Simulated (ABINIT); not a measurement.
**CsBH4 (F-43m): G0W0 with and without spin-orbit coupling**

Wanted: the effect of spin-orbit coupling on the quasiparticle gap of CsBH4 (F-43m).

Program: ABINIT 10.8.3. Level of theory: PBEsol and many-body steps on it, plane waves. Results are calculated unless marked as measured.

## Step 1: Starting point

It takes space group F-43m (No. 216, cubic). Conventional cell: a = 7.332 Å, b = 7.332 Å, c = 7.332 Å, α = 90.00°, β = 90.00°, γ = 90.00°. Nearest to Cs lie 12 H at 3.12 Å and 6 B at 3.67 Å. Nearest to B lie 4 H at 1.23 Å and 6 Cs at 3.67 Å. Nearest to H lie 1 B at 1.23 Å and 3 H at 2.00 Å and 3 Cs at 3.12 Å. Farther neighbours are not listed.

Structure file:

```cif
data_structure
_symmetry_space_group_name_H-M 'F-43m'
_symmetry_Int_Tables_number 216
_cell_length_a 7.3320
_cell_length_b 7.3320
_cell_length_c 7.3320
_cell_angle_alpha 90.000
_cell_angle_beta 90.000
_cell_angle_gamma 90.000
_cell_volume 394.15
loop_
_atom_site_label
_atom_site_type_symbol
_atom_site_symmetry_multiplicity
_atom_site_Wyckoff_symbol
_atom_site_fract_x
_atom_site_fract_y
_atom_site_fract_z
_atom_site_occupancy
Cs1 Cs 4 a 0.00000 0.00000 0.00000 1
B1 B 4 b 0.50000 0.00000 0.00000 1
H1 H 16 e 0.09662 0.40338 0.09662 1
```

The cell and positions are those that the Materials Project relaxed with its own functionals (PBE, PBE+U or r2SCAN), kept fixed. Spin-orbit coupling is left out unless a step names it.

## Step 2: Empty states on the mesh, 2×2×2 mesh, 60 bands

This step: ABINIT 10.8.3; DFT, PBEsol, plane waves, norm-conserving pseudopotentials.

The sums over transitions need many empty states on a uniform mesh; this step solves for them.

The input, run.abi:

```
acell 3*1.0 Angstrom
rprim 
  0.000000000000 3.665985860000 3.665985860000
  3.665985860000 0.000000000000 3.665985860000
  3.665985860000 3.665985860000 0.000000000000
ntypat 3
znucl 55 5 1
natom 6
typat 1 2 3 3 3 3
xred 
  0.000000000000 0.000000000000 0.000000000000
  0.500000000000 0.500000000000 0.500000000000
  0.596621622500 0.596621622500 0.596621622500
  0.210135132500 0.596621622500 0.596621622500
  0.596621622500 0.596621622500 0.210135132500
  0.596621622500 0.210135132500 0.596621622500
pp_dirpath "pseudos"
pseudos "Cs.upf, B.upf, H.upf"
ecut 34
ngkpt 2 2 2
nshiftk 1
shiftk 0 0 0
kptopt 1
chksymbreak 0
iscf -2
irdden 1
istwfk *1
nband 60
nbdbuf 4
tolwfr 1e-09
nstep 60
prtvol 0
indata_prefix "in"
outdata_prefix "out"
tmpdata_prefix "tmp"
```

Started as:

```bash
$ OMP_NUM_THREADS=1 mpirun -n 4 abinit run.abi > log
```

Numbers of over 12 decimals in the logs are rounded to 6 here.

What it wrote:

```text
.Version 10.8.3 of ABINIT. v10.8.2 released Aug 2026.

 Symmetries : space group F-4 3 m (#216); Bravais cF (face-center cubic)
[... echo of the input left out ...]
== DATASET  1 ==================================================================
-   mpi_nproc: 4, omp_nthreads: 1 (-1 if OMP is not activated)
-    --> not optimal distribution: autoparal keyword recommended in input file <--

--- !DatasetInfo
iteration_state: {dtset: 1, }
dimensions: {natom: 6, nkpt: 3, mband: 60, nsppol: 1, nspinor: 1, nspden: 1, mpw: 6346, }
cutoff_energies: {ecut:  34.0, pawecutdg:  -1.0, }
[...]
0.79603    0.79603    0.79603    0.95722    1.01852    1.01852    1.01852    1.02765
   1.02765    1.02765    1.05085    1.05085    1.05085    1.06674    1.06674    1.06674
   1.06896    1.06896    1.06896    1.09617
 prteigrs : prtvol=0 or 1, do not print more k-points.

== END DATASET(S) ==============================================================
================================================================================

 -outvars: echo values of variables after computation  --------
            nband          60
             nkpt           3
          spgroup         216
 [... the other variables as echoed above ...]

 Calculation completed.
```

The job ended after 21 s (4 MPI ranks of Arm Neoverse V2, shared host; peak memory 0.33 GiB).

Numbers from this step:

```yaml
gap: 5.557 eV
k_of_the_valence_top: 0.5, 0.5, 0
k_of_the_conduction_bottom: 0.5, 0.5, 0
least_direct_gap: 5.557 eV
k_points_computed: 3
lowest_point_of_the_top_converged_band_above_the_valence_top: 30.81 eV
```

On this mesh the gap is 5.557 eV.

The density comes from a self-consistent run that is not shown.

## Step 3: Screening, 2×2×2 mesh, 56 bands, screening to 98 eV

The RPA dielectric matrix is built and inverted for each q.

This step: RPA screening on PBEsol, plane waves, norm-conserving pseudopotentials.

run.abi, as its differences from that of step 2:

```diff
@@ -24,10 +24,11 @@
 chksymbreak 0
-iscf -2
-irdden 1
 istwfk *1
-nband 60
-nbdbuf 4
-tolwfr 1e-09
-nstep 60
-prtvol 0
+occopt 1
+irdwfk 1
+optdriver 3
+nband 56
+ecuteps 3.6
+inclvkb 0
+awtr 1
+symchi 1
 indata_prefix "in"
```

What it wrote:

```text
.Version 10.8.3 of ABINIT. v10.8.2 released Aug 2026.

 Symmetries : space group F-4 3 m (#216); Bravais cF (face-center cubic)
[... echo of the input left out ...]
== DATASET  1 ==================================================================
-   mpi_nproc: 4, omp_nthreads: 1 (-1 if OMP is not activated)

--- !DatasetInfo
iteration_state: {dtset: 1, }
dimensions: {natom: 6, nkpt: 3, mband: 56, nsppol: 1, nspinor: 1, nspden: 1, mpw: 6346, }
cutoff_energies: {ecut:  34.0, pawecutdg:  -1.0, }
electrons: {nelect:   1.60000000E+01, charge:   0.00000000E+00, occopt:   1.00000000E+00, tsmear:   1.00000000E-02, }

 SCREENING: Calculation of the susceptibility and dielectric matrices

 Based on a program developped by R.W. Godby, V. Olevano, G. Onida, and L. Reining.
 Incorporated in ABINIT by V. Olevano, G.-M. Rignanese, and M. Torrent.
.Using double precision arithmetic ; gwpc =  8

[... cell and pseudopotentials left out ...]
--------------------------------------------------------------------------------

 ==== K-mesh for the wavefunctions ====
 Number of points in the irreducible wedge :     3
[... list of points left out ...]
 Together with 24 symmetry operations and time-reversal symmetry
 yields     8 points in the full Brillouin Zone.

 ==== Q-mesh for the screening function ====
 Number of points in the irreducible wedge :     3
[... list of points left out ...]
 Together with 24 symmetry operations and time-reversal symmetry
 yields     8 points in the full Brillouin Zone.

 setmesh: FFT mesh size selected  =    36x   36x   36
          total number of points  =        46656

 vcoul_init : cutoff-mode = AUXILIARY_FUNCTION
 q-points for optical limit:   1
     1)      0.000010    0.000020    0.000030

- screening: taking advantage of time-reversal symmetry
- Maximum band index for partially occupied states nbvw = 8
- Remaining bands to be divided among processors   nbcw = 48
- Number of bands treated by each node ~12

 Number of electrons calculated from density =   16.0000; Expected =   16.0000
 average of density, n =  0.024061
 r_s =    2.1488
 omega_plasma =   14.9629 [eV]

 calculating chi0 at frequencies [eV] :
  1    0.000000E+00    0.000000E+00
  2    0.000000E+00    1.496291E+01

--------------------------------------------------------------------------------
  q-point number  1        q = ( 0.000000, 0.000000, 0.000000) [r.l.u.]
--------------------------------------------------------------------------------
[... chi0 elements left out ...]
 For q-point:  0.000010 0.000020 0.000030
  dielectric constant =   2.2668
  dielectric constant without local fields =   2.6197

  Average fulfillment of the sum rule on Im[epsilon] for q-point    1 :     63.61  [%]
[... wings left out ...]
  q-point number  2        q = ( 0.500000, 0.000000, 0.000000) [r.l.u.]
--------------------------------------------------------------------------------
[... chi0 elements left out ...]
  Average fulfillment of the sum rule on Im[epsilon] for q-point    2 :     75.93  [%]

 [... 1 further q-points ...]
```

Elapsed: 3.2 s, on 4 MPI ranks; peak memory 0.53 GiB; 13 s of CPU time.

This step gave:

| Property | Result |
| --- | --- |
| ε∞ with local fields, on this mesh, along the program's q direction | 2.267 |
| the same without local fields | 2.620 |
| plasma frequency | 14.96 eV |
| plane waves in the screening matrix | 229 |

Local fields lower ε∞ by 13 %. On a Γ-centred mesh this coarse the value itself is usually too large, while a short band sum pulls it down.

## Step 4: Scalar-relativistic

The self-energy is evaluated for the states that the input lists, and the levels follow from it, in one-shot runs by the linearised quasiparticle equation.

This step: G0W0 on PBEsol, plane waves, norm-conserving pseudopotentials.

run.abi, as its differences from that of step 3:

```diff
@@ -27,8 +27,17 @@
 irdwfk 1
-optdriver 3
+optdriver 4
 nband 56
+gwcalctyp 0
+ecutsigx 34
+symsigma 1
+nkptgw 2
+kptgw 
+  0.5000000000 0.5000000000 0.0000000000
+  0.0000000000 0.0000000000 0.0000000000
+bdgw 
+  7 10
+  6 12
 ecuteps 3.6
-inclvkb 0
-awtr 1
-symchi 1
+irdscr 1
+ppmodel 1
 indata_prefix "in"
```

What it wrote:

```text
.Version 10.8.3 of ABINIT. v10.8.2 released Aug 2026.

 Symmetries : space group F-4 3 m (#216); Bravais cF (face-center cubic)
[... echo of the input left out ...]
== DATASET  1 ==================================================================
-   mpi_nproc: 4, omp_nthreads: 1 (-1 if OMP is not activated)

--- !DatasetInfo
iteration_state: {dtset: 1, }
dimensions: {natom: 6, nkpt: 3, mband: 56, nsppol: 1, nspinor: 1, nspden: 1, mpw: 6346, }
cutoff_energies: {ecut:  34.0, pawecutdg:  -1.0, }
electrons: {nelect:   1.60000000E+01, charge:   0.00000000E+00, occopt:   1.00000000E+00, tsmear:   1.00000000E-02, }

 SIGMA: Calculation of the GW corrections

 Based on a program developped by R.W. Godby, V. Olevano, G. Onida, and L. Reining.
 Incorporated in ABINIT by V. Olevano, G.-M. Rignanese, and M. Torrent.
.Using double precision arithmetic ; gwpc =  8

[... cell and pseudopotentials left out ...]
--------------------------------------------------------------------------------

 ==== K-mesh for the wavefunctions ====
 Number of points in the irreducible wedge :     3
[... list of points left out ...]
 Together with 24 symmetry operations and time-reversal symmetry
 yields     8 points in the full Brillouin Zone.

 ==== Q-mesh for screening function ====
 Number of points in the irreducible wedge :     3
[... list of points left out ...]
 Together with 24 symmetry operations and time-reversal symmetry
 yields     8 points in the full Brillouin Zone.

 vcoul_init : cutoff-mode = AUXILIARY_FUNCTION
 q-points for optical limit:   1
     1)      0.000010    0.000020    0.000030
 setmesh: FFT mesh size selected  =    54x   54x   54
          total number of points  =       157464

 Number of electrons calculated from density =   16.0000; Expected =   16.0000
 average of density, n =  0.024061
 r_s =    2.1488
 omega_plasma =   14.9629 [eV]

 === KS Band Gaps ===
  >>>> For spin  1
   Minimum direct gap =   5.5568 [eV], located at k-point      :   0.5000  0.5000  0.0000
   Fundamental gap    =   5.5568 [eV], Top of valence bands at :   0.5000  0.5000  0.0000
                                       Bottom of conduction at :   0.5000  0.5000  0.0000
 SIGMA fundamental parameters:
 PLASMON POLE MODEL  1
 number of plane-waves for SigmaX                 6231
 number of plane-waves for SigmaC and W            229
 number of plane-waves for wavefunctions          6231
 number of bands                                    56
 number of independent spin polarizations            1
 number of spinorial components                      1
 number of k-points in IBZ                           3
 number of q-points in IBZ                           3
 number of symmetry operations                      24
 number of k-points in BZ                            8
 number of q-points in BZ                            8
 number of frequencies for dSigma/dE                 9
 frequency step for dSigma/dE [eV]                0.25
 number of omega for Sigma on real axis              0
 max omega for Sigma on real axis  [eV]           0.00
 zcut for avoiding poles [eV]                     0.10

 EPSILON^-1 parameters (SCR file):
 dimension of the eps^-1 matrix on file            229
 dimension of the eps^-1 matrix used               229
 number of plane-waves for wavefunctions          6231
 number of bands                                    56
 number of q-points in IBZ                           3
 number of frequencies                               2
 number of real frequencies                          1
 number of imag frequencies                          1

 matrix elements of self-energy operator (all in [eV])

 Perturbative Calculation

--- !SelfEnergy_ee
iteration_state: {dtset: 1, }
kpoint     : [   0.500,    0.500,    0.000, ]
spin       : 1
KS_gap     :    5.557
QP_gap     :    8.062
Delta_QP_KS:    2.505
data: !SigmaeeData |
     Band     E0 <VxcDFT>   SigX SigC(E0)      Z dSigC/dE  Sig(E)    E-E0       E
        7  -1.786 -12.172 -15.947   2.259   0.815  -0.228 -13.407  -1.234  -3.020
        8  -1.786 -12.172 -15.947   2.259   0.815  -0.228 -13.407  -1.234  -3.020
        9   3.771  -6.581  -2.826  -2.297   0.872  -0.147  -5.310   1.271   5.041
       10   6.346  -7.542  -3.099  -2.591   0.864  -0.158  -5.942   1.600   7.946

--- !SelfEnergy_ee
iteration_state: {dtset: 1, }
kpoint     : [   0.000,    0.000,    0.000, ]
spin       : 1
KS_gap     :    5.971
QP_gap     :    8.545
Delta_QP_KS:    2.574
data: !SigmaeeData |
     Band     E0 <VxcDFT>   SigX SigC(E0)      Z dSigC/dE  Sig(E)    E-E0       E
        6  -1.814 -12.100 -15.947   2.305   0.813  -0.230 -13.354  -1.254  -3.068
        7  -1.814 -12.100 -15.947   2.305   0.813  -0.230 -13.354  -1.254  -3.068
        8  -1.814 -12.100 -15.947   2.305   0.813  -0.230 -13.354  -1.254  -3.068
        9   4.157  -7.019  -3.064  -2.429   0.865  -0.156  -5.699   1.320   5.477
       10   5.103  -7.391  -3.206  -2.390   0.867  -0.153  -5.835   1.556   6.659
       11   5.103  -7.391  -3.206  -2.390   0.867  -0.153  -5.835   1.556   6.659
       12   5.103  -7.391  -3.206  -2.390   0.867  -0.153  -5.835   1.556   6.659

== END DATASET(S) ==============================================================
================================================================================

 -outvars: echo values of variables after computation  --------
           etotal      0.0000000000E+00
            nband          56
             nkpt           3
          spgroup         216
 [... the other variables as echoed above ...]

 Calculation completed.
```

The job ended after 4.2 s (4 MPI ranks; peak memory 0.61 GiB; 16 s of CPU time).

This step gave:

| Property | Result |
| --- | --- |
| G0W0 gap on the points computed | 8.061 eV |
| starting gap on the mesh | 5.557 eV |
| k of the valence top | 0.5, 0.5, 0 |
| k of the conduction bottom | 0.5, 0.5, 0 |
| Z at the valence top | 0.815 |
| Z at the conduction bottom | 0.872 |
| least direct G0W0 gap on the computed points | 8.061 eV |

The gap on the mesh goes from 5.56 eV to 8.06 eV, a correction of +2.50 eV.

## Step 5: Empty states on the mesh, 2×2×2 mesh, 122 bands

This step: DFT, PBEsol with spin-orbit coupling, plane waves, norm-conserving pseudopotentials.

run.abi, as its differences from that of step 4:

```diff
@@ -19,2 +19,3 @@
 ecut 34
+nspinor 2
 ngkpt 2 2 2
@@ -24,20 +25,10 @@
 chksymbreak 0
+iscf -2
+irdden 1
 istwfk *1
-occopt 1
-irdwfk 1
-optdriver 4
-nband 56
-gwcalctyp 0
-ecutsigx 34
-symsigma 1
-nkptgw 2
-kptgw 
-  0.5000000000 0.5000000000 0.0000000000
-  0.0000000000 0.0000000000 0.0000000000
-bdgw 
-  7 10
-  6 12
-ecuteps 3.6
-irdscr 1
-ppmodel 1
+nband 122
+nbdbuf 10
+tolwfr 1e-09
+nstep 60
+prtvol 0
 indata_prefix "in"
```

What it wrote:

```text
.Version 10.8.3 of ABINIT. v10.8.2 released Aug 2026.

 Symmetries : space group F-4 3 m (#216); Bravais cF (face-center cubic)
[... echo of the input left out ...]
== DATASET  1 ==================================================================
-   mpi_nproc: 4, omp_nthreads: 1 (-1 if OMP is not activated)
-    --> not optimal distribution: autoparal keyword recommended in input file <--

--- !DatasetInfo
iteration_state: {dtset: 1, }
dimensions: {natom: 6, nkpt: 3, mband: 122, nsppol: 1, nspinor: 2, nspden: 1, mpw: 6346, }
cutoff_energies: {ecut:  34.0, pawecutdg:  -1.0, }
[...]
1.05108    1.05108    1.06496    1.06496    1.06633    1.06633    1.06672    1.06672
   1.06672    1.06672    1.07102    1.07102    1.07102    1.07102    1.09597    1.09600
   1.09618    1.09618
 prteigrs : prtvol=0 or 1, do not print more k-points.

== END DATASET(S) ==============================================================
================================================================================

 -outvars: echo values of variables after computation  --------
            nband         122
             nkpt           3
          spgroup         216
 [... the other variables as echoed above ...]

 Calculation completed.
```

Run time: 2.1 min. Hardware: 4 MPI ranks; peak memory 0.46 GiB.

This step gave:

```yaml
gap: 5.518 eV
k_of_the_valence_top: 0.5, 0.5, 0
k_of_the_conduction_bottom: 0.5, 0.5, 0
least_direct_gap: 5.518 eV
k_points_computed: 3
lowest_point_of_the_top_converged_band_above_the_valence_top: 30.77 eV
```

On this mesh the gap is 5.518 eV.

The density comes from a self-consistent run that is not shown, made with spin-orbit coupling and fully relativistic files.

## Step 6: Screening, 2×2×2 mesh, 112 bands, screening to 98 eV

This step: RPA screening on PBEsol with spin-orbit coupling, plane waves, norm-conserving pseudopotentials.

run.abi, as its differences from that of step 5:

```diff
@@ -25,10 +25,11 @@
 chksymbreak 0
-iscf -2
-irdden 1
 istwfk *1
-nband 122
-nbdbuf 10
-tolwfr 1e-09
-nstep 60
-prtvol 0
+occopt 1
+irdwfk 1
+optdriver 3
+nband 112
+ecuteps 3.6
+inclvkb 0
+awtr 1
+symchi 1
 indata_prefix "in"
```

What it wrote:

```text
.Version 10.8.3 of ABINIT. v10.8.2 released Aug 2026.

 Symmetries : space group F-4 3 m (#216); Bravais cF (face-center cubic)
[... echo of the input left out ...]
== DATASET  1 ==================================================================
-   mpi_nproc: 4, omp_nthreads: 1 (-1 if OMP is not activated)

--- !DatasetInfo
iteration_state: {dtset: 1, }
dimensions: {natom: 6, nkpt: 3, mband: 112, nsppol: 1, nspinor: 2, nspden: 1, mpw: 6346, }
cutoff_energies: {ecut:  34.0, pawecutdg:  -1.0, }
electrons: {nelect:   1.60000000E+01, charge:   0.00000000E+00, occopt:   1.00000000E+00, tsmear:   1.00000000E-02, }

 SCREENING: Calculation of the susceptibility and dielectric matrices

 Based on a program developped by R.W. Godby, V. Olevano, G. Onida, and L. Reining.
 Incorporated in ABINIT by V. Olevano, G.-M. Rignanese, and M. Torrent.
.Using double precision arithmetic ; gwpc =  8

[... cell and pseudopotentials left out ...]
--------------------------------------------------------------------------------

 ==== K-mesh for the wavefunctions ====
 Number of points in the irreducible wedge :     3
[... list of points left out ...]
 Together with 24 symmetry operations and time-reversal symmetry
 yields     8 points in the full Brillouin Zone.

 ==== Q-mesh for the screening function ====
 Number of points in the irreducible wedge :     3
[... list of points left out ...]
 Together with 24 symmetry operations and time-reversal symmetry
 yields     8 points in the full Brillouin Zone.

 setmesh: FFT mesh size selected  =    36x   36x   36
          total number of points  =        46656

 vcoul_init : cutoff-mode = AUXILIARY_FUNCTION
 q-points for optical limit:   1
     1)      0.000010    0.000020    0.000030

- screening: taking advantage of time-reversal symmetry
- Maximum band index for partially occupied states nbvw = 16
- Remaining bands to be divided among processors   nbcw = 96
- Number of bands treated by each node ~24

 Number of electrons calculated from density =   16.0000; Expected =   16.0000
 average of density, n =  0.024061
 r_s =    2.1488
 omega_plasma =   14.9629 [eV]

 calculating chi0 at frequencies [eV] :
  1    0.000000E+00    0.000000E+00
  2    0.000000E+00    1.496291E+01

--------------------------------------------------------------------------------
  q-point number  1        q = ( 0.000000, 0.000000, 0.000000) [r.l.u.]
--------------------------------------------------------------------------------
[... chi0 elements left out ...]
 For q-point:  0.000010 0.000020 0.000030
  dielectric constant =   2.2692
  dielectric constant without local fields =   2.6220

  Average fulfillment of the sum rule on Im[epsilon] for q-point    1 :     63.63  [%]
[... wings left out ...]
  q-point number  2        q = ( 0.500000, 0.000000, 0.000000) [r.l.u.]
--------------------------------------------------------------------------------
[... chi0 elements left out ...]
  Average fulfillment of the sum rule on Im[epsilon] for q-point    2 :     75.95  [%]

 [... 1 further q-points ...]
```

It took 10 s on 4 MPI ranks; peak memory 1.1 GiB; 42 s of CPU time.

Numbers from this step:

| Property | Result |
| --- | --- |
| ε∞ with local fields, on this mesh, along the program's q direction | 2.269 |
| the same without local fields | 2.622 |
| plasma frequency | 14.96 eV |
| plane waves in the screening matrix | 229 |

(Continued in part 2 of 2.)

[Paths, hosts, dates, memory and timing lines, banners, echoed tables and standing remarks are left out of the program output.]

[Logs are printed without paths, hosts, clocks, repeated set-up lines and the standing remarks that a program may print on its own settings, such as how far it seeks lower states.]

[Runs of the session that timed out or met a known fault of the program may be left out.]

[Hosts, paths, dates, database ids (printed as entryN), source tags and the programs' standing remarks are cut or masked in the printed files.]

[G0W0 gaps are taken among the corrected bands and points alone; a level outside them can change the order at an edge.]

[Where the unnamed code stands beside ABINIT at settings called matched, ABINIT's density can come from a denser mesh and the files from another edition; pairs whose starting gaps differed by over 0.03 eV were left out, so agreement reads better than it is.]
